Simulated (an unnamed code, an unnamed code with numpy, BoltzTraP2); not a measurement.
## NaFeO2: Seebeck coefficient, 600 K against p-type doping, fitted and tested on a withheld row

System: NaFeO2, 1 Na, 1 Fe and 2 O in the cell, space group R-3m. Cell as run: a = 5.641, b = 5.641, c = 5.641 Å, angles 31.2, 31.2, 31.2°, 4 atoms. From the study “Band extrema and thermoelectric coefficients of NaFeO2”.

Method: DFT PBEsol+U, scalar-relativistic, plane waves, PAW (unnamed code). Settings shared by all rows: cutoff 420 eV, Gaussian occupations. At 300 K and 1e18 cm⁻³ the holes give a Lorenz number of 2.24e-8 V²/K², against 1.86e-8 for one parabolic band: non-parabolic or further bands raise it, and so does an edge that the interpolation resolves poorly, so the value is rough. Semilocal functionals usually give gaps that are too small, and light masses that are too light along with them. With a net moment the two band edges can belong to opposite spins, so this gap need not be an optical one.

Boltzmann transport in rigid bands with a constant relaxation time, without phonon drag. Mean of the diagonal.

Results; the value marked ? is withheld:

```csv
p-type doping (cm⁻³),"Seebeck coefficient, 600 K (μV/K)"
1.000e17,?
1.000e18,775.2
3.000e18,680.5
1.000e19,576.9
3.000e19,482.6
1.000e20,380.2
3.000e20,289.2
1.000e21,196.9
```

Fit the rows given and predict the Seebeck coefficient, 600 K at p-type doping = 1.000e17 cm⁻³.

**Law.** For a non-degenerate semiconductor the Seebeck coefficient moves by (k/e) ln 10 = 198 μV/K for each decade of carriers, a straight line in log10 n. Only rows with |S| over 200 μV/K (a picked bound, near the onset of degeneracy) and past any maximum of |S| are used. In symbols, S = c0 + c1 log10 n, with Seebeck coefficient, 600 K in μV/K.

**Fit.** Least squares on 6 rows: the means are 19.2385 for log10 n and 530.767 for the value; the sums about the means are Sxx = 4.34129 and Sxy = -853.08. So c1 = Sxy/Sxx = -196.504 and c0 = 530.767 − c1 × 19.2385 = 4311.2.

```csv
p-type doping (cm⁻³),log10 n,computed,fit,computed − fit
1.000e18,18,775.2,774.13,1.07
3.000e18,18.477,680.5,680.40,0.10
1.000e19,19,576.9,577.62,-0.72
3.000e19,19.477,482.6,483.89,-1.29
1.000e20,20,380.2,381.12,-0.92
3.000e20,20.477,289.2,287.39,1.81
```

The slope is -197 μV/K a decade, 99 % of the non-degenerate 198.

**Prediction.** At p-type doping = 1.000e17 cm⁻³, log10 n = 17, so the law predicts 970.63 μV/K. The computed value is 973.6 μV/K, 2.97 above the prediction (0.3 % of it). The row lies beyond the fitted rows, so this is an extrapolation. The miss is 2.7 times the rms residual of the fit, 1.12.

Wall times in the study that this comes from, which may hold more runs than are used here (unnamed code, PBEsol+U, spin-polarised, NaFeO2, 4 atoms, cutoff 420 eV), all on 2 threads of AMD EPYC 9R45 (Zen 5), shared host:

| run | k-mesh | dense mesh | runs | wall time |
| --- | --- | --- | --- | --- |
| SCF | 9×9×9 | – | 1 | 11 s |
| cell relaxation | 12×12×12 | – | 2 | 12 to 28 s each |
| SCF, dense-mesh levels and bands, from a saved state | 12×12×12 | 18×18×18 | 1 | 11 s |
| SCF and states at listed k-points, from a saved state | 12×12×12 | – | 1 | 5.8 s |

[Launcher and loader lines and one remark on files are left out of these logs.]

[Logs are printed without paths, hosts, clocks, repeated set-up lines and the standing remarks that a program may print on its own settings, such as how far it seeks lower states.]

[Hosts, paths, dates, database ids (printed as entryN), source tags and the programs' standing remarks are cut or masked in the printed files.]
